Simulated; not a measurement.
# Where F_i (6-fold void) puts its levels in the gap of CsCaF3 (Pm-3m)

Charge states of F_i (6-fold void) in CsCaF3 (Pm-3m), set against the band edges. Model: a cell of 60 host atoms with 1 F put in.

Method: place-levels on PBEsol runs: charge-transition levels and formation energies with image-charge correction and potential alignment at the atomic sites.

## 1. Set-up

The cell holds 61 atoms: 12 Cs, 12 Ca and 37 F. Cell: a = 10.048 Å, b = 12.710 Å, c = 8.987 Å, α = 90.0°, β = 90.0°, γ = 108.4°. It derives from CsCaF3 (space group Pm-3m). Nearest the centre at fractional (0.667, 0.667, 0.250): F61 at 0.00 Å, F39 at 2.25 Å, F42 at 2.25 Å, Cs33 at 2.25 Å, Cs48 at 2.25 Å, F41 at 2.25 Å, F38 at 2.25 Å, Ca36 at 3.18 Å.

Coordinates:

```xyz
61
Lattice="8.9875 4.4937 0.0000 -8.9875 8.9875 0.0000 0.0000 0.0000 8.9875" Properties=species:S:1:pos:R:3 pbc="T T T"
Cs    0.0000    0.0000    0.0000
Cs    0.0000    4.4937    0.0000
Cs    4.4937    4.4937    0.0000
Ca   -2.2469    2.2469    2.2469
Ca    2.2469    2.2469    2.2469
Ca    2.2469    6.7406    2.2469
F     0.0000    2.2469    2.2469
F     4.4937    2.2469    2.2469
F     4.4937    6.7406    2.2469
F    -2.2469    4.4937    2.2469
F     2.2469    4.4937    2.2469
F     6.7406    4.4937    2.2469
F    -2.2469    2.2469    0.0000
F     2.2469    2.2469    0.0000
F     2.2469    6.7406    0.0000
Cs    0.0000    0.0000    4.4937
Cs    0.0000    4.4937    4.4937
Cs    4.4937    4.4937    4.4937
Ca   -2.2469    2.2469    6.7406
Ca    2.2469    2.2469    6.7406
Ca    2.2469    6.7406    6.7406
F     0.0000    2.2469    6.7406
F     4.4937    2.2469    6.7406
F     4.4937    6.7406    6.7406
F    -2.2469    4.4937    6.7406
F     2.2469    4.4937    6.7406
F     6.7406    4.4937    6.7406
F    -2.2469    2.2469    4.4937
F     2.2469    2.2469    4.4937
F     2.2469    6.7406    4.4937
Cs   -4.4937    4.4937    0.0000
Cs   -4.4937    8.9875    0.0000
Cs    0.0000    8.9875    0.0000
Ca   -6.7406    6.7406    2.2469
Ca   -2.2469    6.7406    2.2469
Ca   -2.2469   11.2343    2.2469
F    -4.4937    6.7406    2.2469
F     0.0000    6.7406    2.2469
F     0.0000   11.2343    2.2469
F    -6.7406    8.9875    2.2469
F    -2.2469    8.9875    2.2469
F     2.2469    8.9875    2.2469
F    -6.7406    6.7406    0.0000
F    -2.2469    6.7406    0.0000
F    -2.2469   11.2343    0.0000
Cs   -4.4937    4.4937    4.4937
Cs   -4.4937    8.9875    4.4937
Cs    0.0000    8.9875    4.4937
Ca   -6.7406    6.7406    6.7406
Ca   -2.2469    6.7406    6.7406
Ca   -2.2469   11.2343    6.7406
F    -4.4937    6.7406    6.7406
F     0.0000    6.7406    6.7406
F     0.0000   11.2343    6.7406
F    -6.7406    8.9875    6.7406
F    -2.2469    8.9875    6.7406
F     2.2469    8.9875    6.7406
F    -6.7406    6.7406    4.4937
F    -2.2469    6.7406    4.4937
F    -2.2469   11.2343    4.4937
F     0.0000    8.9875    2.2469
```

Screening for the image-charge correction: ε∞ = 2.41, ε0 = 9.75, from a response run on this crystal (DFPT, PBEsol) at that run's own cell.

The cell's shortest repeat is 9.0 Å.

## 2. Charge states

A transition level is the Fermi level at which two charge states cost the same, so each charge needs its own total energy, at its own relaxed structure.

Random displacements of about 0.05 Å break the site symmetry at the start, so that the relaxation can reach a distorted minimum if there is one. Forces are taken at one point at (¼, ¼, ¼). The cell holds 1 electron more than the neutral one, with a uniform background that keeps it neutral on the whole.

The sampling was tested on the host first: at the k-points planned (1x1x1 shifted 0.25 0.25 0.25) its energy lies 0.000 eV an atom from the dense-mesh value, under the bound of 0.02 eV set for this test; that bounds the host's error, not the defect's.

One of the inputs; charge, spin and start change from state to state.

File qm1.relax/input.yaml:

```yaml
crystal:
  lattice:
    - [8.98746522, 4.49373261, 0.0]
    - [-4.49373261, 4.49373261, 0.0]
    - [0.0, 0.0, 4.49373261]
  atoms:
    - { symbol: Cs, position: [0.0, 0.0, 0.0] }
    - { symbol: Cs, position: [0.33333333, 0.66666667, 0.0] }
    - { symbol: Cs, position: [0.66666667, 0.33333333, 0.0] }
    - { symbol: Ca, position: [0.0, 0.5, 0.5] }
    - { symbol: Ca, position: [0.33333333, 0.16666667, 0.5] }
    - { symbol: Ca, position: [0.66666667, 0.83333333, 0.5] }
    - { symbol: F, position: [0.16666667, 0.33333333, 0.5] }
    - { symbol: F, position: [0.5, 0.0, 0.5] }
    - { symbol: F, position: [0.83333333, 0.66666667, 0.5] }
    - { symbol: F, position: [0.16666667, 0.83333333, 0.5] }
    - { symbol: F, position: [0.5, 0.5, 0.5] }
    - { symbol: F, position: [0.83333333, 0.16666667, 0.5] }
    - { symbol: F, position: [0.0, 0.5, 0.0] }
    - { symbol: F, position: [0.33333333, 0.16666667, 0.0] }
    - { symbol: F, position: [0.66666667, 0.83333333, 0.0] }
  supercell: [1, 2, 2]
  defects:
    - { interstitial: { symbol: F, position: [0.666667, 0.666667, 0.25] } }
total_charge: -1
basis:
  ecutwfc: 420
  xc_grid: 2
hamiltonian:
  xc: pbesol
kpoints:
  mp_grid: { grid: [1, 1, 1], shift: [0.25, 0.25, 0.25] }
scf:
  occupations: { method: fixed }
  max_iter: 60
output:
  forces: true
  charged_corrections: { epsilon: 2.41, static_epsilon: 9.75 }
relax:
  f_tol: 0.02
  max_steps: 80
  random_displacement: { amplitude: 0.05, seed: 2315 }
checkpoint:
  write: "../qm1.relax.run"
  compress: false
  write_wavefunctions: true
  write_every: 100000
```

On the command line:

```sh
$ dft run input.yaml --threads 4 --pin off --max-ram 7536MiB --backend cpu --events-out ev --progress --plain --runs-dir out
```

The relaxed structure is kept and the sampling changed to a 2×2×2 shifted mesh.

The run of this state that the levels use, under PBEsol:

File qm1.point/input.yaml:

```yaml
crystal:
  checkpoint: "../qm1.relax.run"
  host: checkpoint
total_charge: -1
basis:
  ecutwfc: 420
  xc_grid: 2
hamiltonian:
  xc: pbesol
kpoints:
  mp_grid: { grid: [2, 2, 2], shift: [0.5, 0.5, 0.5] }
scf:
  occupations: { method: fermi_dirac, width: 0.01 }
  max_iter: 60
output:
  forces: true
  eigenvalues: true
  charged_corrections:
    epsilon: 2.41
    static_epsilon: 9.75
    defect_position: [0.666667, 0.666667, 0.25]
  eigenstates: { localisation: true }
  populations: true
  band_densities: [{ bands: [v1, v1] }, { bands: [c1, c1] }]
  write_density: true
  write_potential: true
  volumetric_format: npy
checkpoint:
  read: "../qm1.relax.run"
  write: "../qm1.point.run"
  compress: false
  write_wavefunctions: false
  write_every: 100000
```

Relaxations under PBEsol at one point at (¼, ¼, ¼); times on 4 threads of Arm Neoverse V2, shared host:

| charge | moment (μB) | occupations | outcome | steps | largest displacement against the far atoms (Å) | time |
| --- | --- | --- | --- | --- | --- | --- |
| −1 | 0 | fixed | converged | 9 | 1.18 | 1.8 min |
| 0 | 1 | fixed | converged | 13 | 1.28 | 7 min |
| +1 | 0 | fixed | not converged | - | - | 47 s |
| +1 | 0 | fermi-dirac | converged | 15 | 1.38 | 5.6 min |
| +1 | 2 | fixed | converged | 8 | 0.41 | 6.3 min |

Single points under PBEsol at a 2×2×2 shifted mesh; times on 4 threads of Arm Neoverse V2, shared host:

| charge | moment (μB) | occupations | outcome | time |
| --- | --- | --- | --- | --- |
| −1 | 0 | fermi-dirac | converged | 86 s |
| 0 | 1 | fermi-dirac | converged | 3 min |
| +1 | 0 | fermi-dirac | converged | 86 s |
| +1 | 2 | fermi-dirac | converged | 4.1 min |

Distances (Å) from F61 to the nearest atoms after relaxation with PBEsol:

| charge | moment (μB) | 1. | 2. | 3. | 4. | 5. | 6. |
| --- | --- | --- | --- | --- | --- | --- | --- |
| −1 | 0 | Ca 2.31 | Ca 2.32 | F 2.41 | Cs 2.66 | Cs 2.66 | F 2.71 |
| 0 | 1 | F 1.90 | Ca 2.43 | Ca 2.43 | F 2.73 | F 2.75 | Cs 2.79 |
| +1 | 0 | F 1.70 | F 1.80 | Ca 2.22 | Cs 2.87 | Cs 2.87 | F 2.94 |
| +1 | 2 | F 2.20 | F 2.20 | F 2.21 | F 2.22 | Cs 2.65 | Cs 2.66 |

## 3. place-levels, PBEsol

A charged cell interacts with its images and the background, and its potential has another zero than the host's. place-levels removes the first by a point-charge model, screened by the static dielectric constant since the ions have relaxed around the charge, and the second by comparing potentials at atoms far from the defect.

The host is a run of the defect-free crystal in the same cutoffs, grids and k-points, so that basis and sampling errors cancel in part in the differences. Its band edges come from a run of the primitive cell that searches the zone for them. The host is run in a cell of 15 atoms on a matching mesh. Chemical potentials are energies per atom of F (F2 molecule), run with the same functional and cutoff.

File levels.point.yaml:

```yaml
host:
  run: host.point.run
  levels_from: { run: edges.point.run }
states: [qm1.point.run, q0_M1.point.run, qp1.point.run, qp1_M2.point.run]
geometry_from:
  qm1.point.run: qm1.relax.run
  q0_M1.point.run: q0_M1.relax.run
  qp1.point.run: qp1.relax_smeared.run
  qp1_M2.point.run: qp1_M2.relax.run
chemical_potentials:
  F:
    energy: -797.642924
    dataset: <sha256 of the dataset>
epsilon: 2.41
static_epsilon: 9.75
vertical:
  - { from: qm1.point.run, to: qm1.point_neutral.run }
  - { from: qp1.point.run, to: qp1.point_neutral.run }
  - { from: qp1_M2.point.run, to: qp1_M2.point_neutral.run }
```

On the command line:

```sh
$ dft place-levels levels.point.yaml -- --threads 4 --pin off --max-ram 7536MiB
```

Numbers of over 12 decimals in the logs are rounded to 6 here.

The log of the run:

```text
[... repeated set-up lines and file paths are left out, and long positions are rounded to six places ...]
(+1/0) 0.233 eV beneath the valence edge, in the valence band
(0/-1) 1.249 eV above the valence edge, 5.847 eV under the conduction edge
formation energy of charge +1: +0.788 eV with the Fermi level at the valence edge
formation energy of charge 0: +0.555 eV with the Fermi level at the valence edge
formation energy of charge -1: +1.803 eV with the Fermi level at the valence edge
vertical -1 to 0: no energy, since no alignment is typed
  the change from vertical[0].from (qm1.point.run) to vertical[0].to (qm1.point_neutral.run): by its potential at epsilon 2.41 it stands at 0.503 0.503 0.250, with an rms radius of about 3.7 Å (2.3 2.6 1.2 Å across the planes of the cell's vectors); [...]
vertical +1 to 0: no energy, since no alignment is typed
  the change from vertical[1].from (qp1.point.run) to vertical[1].to (qp1.point_neutral.run): by its potential at epsilon 2.41 it stands at 0.829 0.734 0.251, with an rms radius of about 2.0 Å (0.3 2.0 0.0 Å across the planes of the cell's vectors); [...]
vertical +1 to 0: no energy, since no alignment is typed
  the change from vertical[2].from (qp1_M2.point.run) to vertical[2].to (qp1_M2.point_neutral.run): by its potential at epsilon 2.41 it stands at 0.667 0.664 0.250, with an rms radius of about 2.5 Å (1.8 1.8 0.3 Å across the planes of the cell's vectors); [...]
  edges by pbesol of host.levels_from (edges.point.run), its mesh sampled to repeats of 26.96 Å (the valence edge +0.030 eV and the conduction edge -0.477 eV from those of the host's own run), gap 7.096 eV; the host is sampled to repeats of 26.96 Å
  the defect's cells are sampled to repeats of 26.96 Å, like sampling
  charge +1: -118278.0842 eV with its correction of +0.277 eV, at epsilon 9.75, aligned at sites: +0.0780 eV, mean over 42 atomic sites at or beyond 4.49 Å from the defect at [0.6667, 0.6667, 0.2500], with +0.031826 for the charge's moments and without [...]
  charge 0: +0.000 eV for its dipole among its images, +0.001 omitted
  charge -1: -118271.6639 eV with its correction of +0.178 eV, at epsilon 9.75, aligned at sites: +0.0215 eV, mean over 42 atomic sites at or beyond 4.49 Å from the defect at [0.6667, 0.6667, 0.2500], with -0.064204 for the charge's moments and without [...]
  charge +1: states[3] (qp1_M2.point.run) stands 0.299 eV higher, with a moment of 2.00 μB against 0.00
  of states[2] (qp1.point.run): its alignment with the host at atomic sites is doubtful: the mean over the far sites moves by -0.0562 eV from their farther parts to their nearer, more than 0.05 eV. [...]
  of states[1] (q0_M1.point.run): its alignment with the host at atomic sites is doubtful: a part of the defect, F at [0.4324, 0.4326, 0.2502], stands 3.16 Å off the defect's place or the host's site by it, at or past 2.68 Å (0.6 of the 4.49 Å from which on [...]
  of states[0] (qm1.point.run): it parts from the run at its places by a charge that spreads by about 2.3 Å along one vector (1.7 Å or more is wide), by its potential at epsilon 2.41, taken for that of held ions (one typed too small widens it), where the cell [...]
  of states[3] (qp1_M2.point.run): it parts from the run at its places by a charge that spreads by about 1.8 Å along one vector (1.7 Å or more is wide), by its potential at epsilon 2.41, taken for that of held ions (one typed too small widens it), where the [...]
  of vertical[0].from (qm1.point.run): its displacements don't fall off away from the defect: farther atoms stand 0.038 Å off the host's places. [...]
  vertical[0].to (qm1.point_neutral.run): levels filled in part (TS 0.004 eV): its energy is of no whole electron's
  of vertical[0].to (qm1.point_neutral.run): its displacements don't fall off away from the defect: farther atoms stand 0.038 Å off the host's places. [...]
  of vertical[1].from (qp1.point.run): its displacements don't fall off away from the defect: farther atoms stand 0.029 Å off the host's places. [...]
  of vertical[1].to (qp1.point_neutral.run): its displacements don't fall off away from the defect: farther atoms stand 0.029 Å off the host's places. [...]
  of vertical[2].from (qp1_M2.point.run): it parts from the run at its places by a charge that spreads by about 1.8 Å along one vector (1.7 Å or more is wide), by its potential at epsilon 2.41, taken for that of held ions (one typed too small widens it), [...]
  of vertical[2].to (qp1_M2.point_neutral.run): it set out from the moments of a save, which an earlier run chose (saved_moments_taken)
```

It took 0.37 s on 4 threads of Arm Neoverse V2, shared host.

Levels between the charges placed, in eV above the valence top:

|  | gap (eV) | (+1/0) | (0/−1) |
| --- | --- | --- | --- |
| PBEsol | 7.10 | -0.23 | 1.25 |

Corrections by state:

```csv
charge,moment (μB),image terms and alignment (eV),band filling (eV),ε used,"over the lowest of its charge, as the program ranks them, band filling apart (eV)"
+1,0.0,0.277,-,9.75,0.000
0,1.0,0.000,-,-,0.000
−1,0.0,0.178,-,9.75,0.000
+1,2.0,0.251,-,9.75,0.299
```

The charged structures listed were also run neutral, and place-levels reads from each pair, by the potential or the spins, how wide the charge is by which they differ; that can be the carrier of either run.

| charge | rms radius (Å) | spread where it is widest against the cell (Å) | wide from (Å) | reading |
| --- | --- | --- | --- | --- |
| +1 | 2.0 | 2.00 | 2.09 | narrow |
| −1 | 3.7 | 2.28 | 1.65 | wide |

The neutral runs of these pairs need not share the spin of the lowest neutral state, and very wide values only mean spread over the cell.

From the program's caveats on the states, each cut to its opening words:

- charge +1: its alignment with the host at atomic sites is doubtful: the mean over the far sites moves by -0.0562 eV from their farther parts to their nearer, more than [...]
- charge +1: its displacements don't fall off away from the defect: farther atoms stand 0.029 Å off the host's places
- charge 0 (1 μB): its alignment with the host at atomic sites is doubtful: a part of the defect, F at [0.4324, 0.4326, 0.2502], stands 3.16 Å off the defect's place or the [...]
- charge 0 (1 μB): its displacements don't fall off away from the defect: farther atoms stand 0.022 Å off the host's places
- charge 0 (1 μB): flagged: stability check not made
- charge −1: it parts from the run at its places by a charge that spreads by about 2.3 Å along one vector (1.7 Å or more is wide), by its potential at epsilon 2.41, taken [...]
- charge −1: its alignment with the host at atomic sites is doubtful: a part of the defect, F at [0.4130, 0.4146, 0.2502], stands 3.41 Å off the defect's place or the [...]
- charge −1: its alignment with the host at atomic sites is doubtful: the mean over the far sites moves by +0.0728 eV from their farther parts to their nearer, more than [...]
- charge −1: the far atoms show a dipole or second moment of the defect's charge, for which the correction takes or leaves out 0.064 eV: further moments aren't read, and [...]
- charge −1: its displacements don't fall off away from the defect: farther atoms stand 0.038 Å off the host's places
- charge +1 (2 μB): it parts from the run at its places by a charge that spreads by about 1.8 Å along one vector (1.7 Å or more is wide), by its potential at epsilon 2.41, taken [...]

Chemical potentials of the elements' reference phases, run alike. Formation energies (elemental references), with the Fermi level at the valence top and at the conduction bottom (gap 7.10 eV):

```
charge  at valence top (eV)  at conduction bottom (eV)  correction included (eV)
    +1                 0.79                       7.88                      0.28
     0                 0.55                       0.55                      0.00
    −1                 1.80                      -5.29                      0.18
```

```tsv
Fermi level (eV)	lowest formation energy (eV)
0.00	0.55
0.64	0.55
1.29	0.51
1.93	-0.13
2.58	-0.78
3.22	-1.42
3.87	-2.07
4.52	-2.71
5.16	-3.36
5.81	-4.00
6.45	-4.65
7.10	-5.29
```

## 4. What came out

- gap of the host: 7.10 eV (PBEsol)
- level (plus 1/0): 0.23 eV below the valence top
- level (0/minus 1): 1.25 eV above the valence top
- lowest of the charges placed, just above the valence top (0.02 eV): 0
- lowest of the charges placed, just below the conduction bottom (0.02 eV): −1
- lowest formation energy at mid-gap of the charges run, elemental references: -1.74 eV

Of the charges placed (−1, 0 and +1), the lowest changes at 1.25 eV (0/−1) above the valence top, in a gap of 7.10 eV. Charges below −1 were not placed, so these runs say nothing of levels that involve them. States placed: +1 at 0 μB and 2 μB; 0 at 1 μB; −1 at 0 μB. Other spin states or structures, where not listed, weren't placed. At charge −1, 0 and +1 the atom put in ends up to 1.3 Å from its starting place, so the name tells the start alone and the levels can join different sites. The program doubts the alignment of potentials for at least one state, a sign that the cell is small. Limits: the images are only 9.0 Å apart; PBEsol makes the gap too small and tends to spread out bound carriers; where a gas molecule sets a chemical potential or the host's formation energy, its binding is uncorrected; spin–orbit coupling, which can matter with heavy atoms, is left out.

[Logs are printed without paths, hosts, clocks, repeated set-up lines and the standing remarks that a program may print on its own settings, such as how far it seeks lower states.]

[Hosts, paths, dates, database ids (printed as entryN), source tags and the programs' standing remarks are cut or masked in the printed files.]

[Where a table of states has a column of steps, it counts the stored structures, which are thinned; the runs took as many ionic steps or more.]

[A defect's name tells the site on which it was built; relaxed atoms can leave that site.]

[For some hosts the program warned that the k-mesh of the response run may be too coarse for force constants and the static dielectric constant; such warnings are not shown here.]
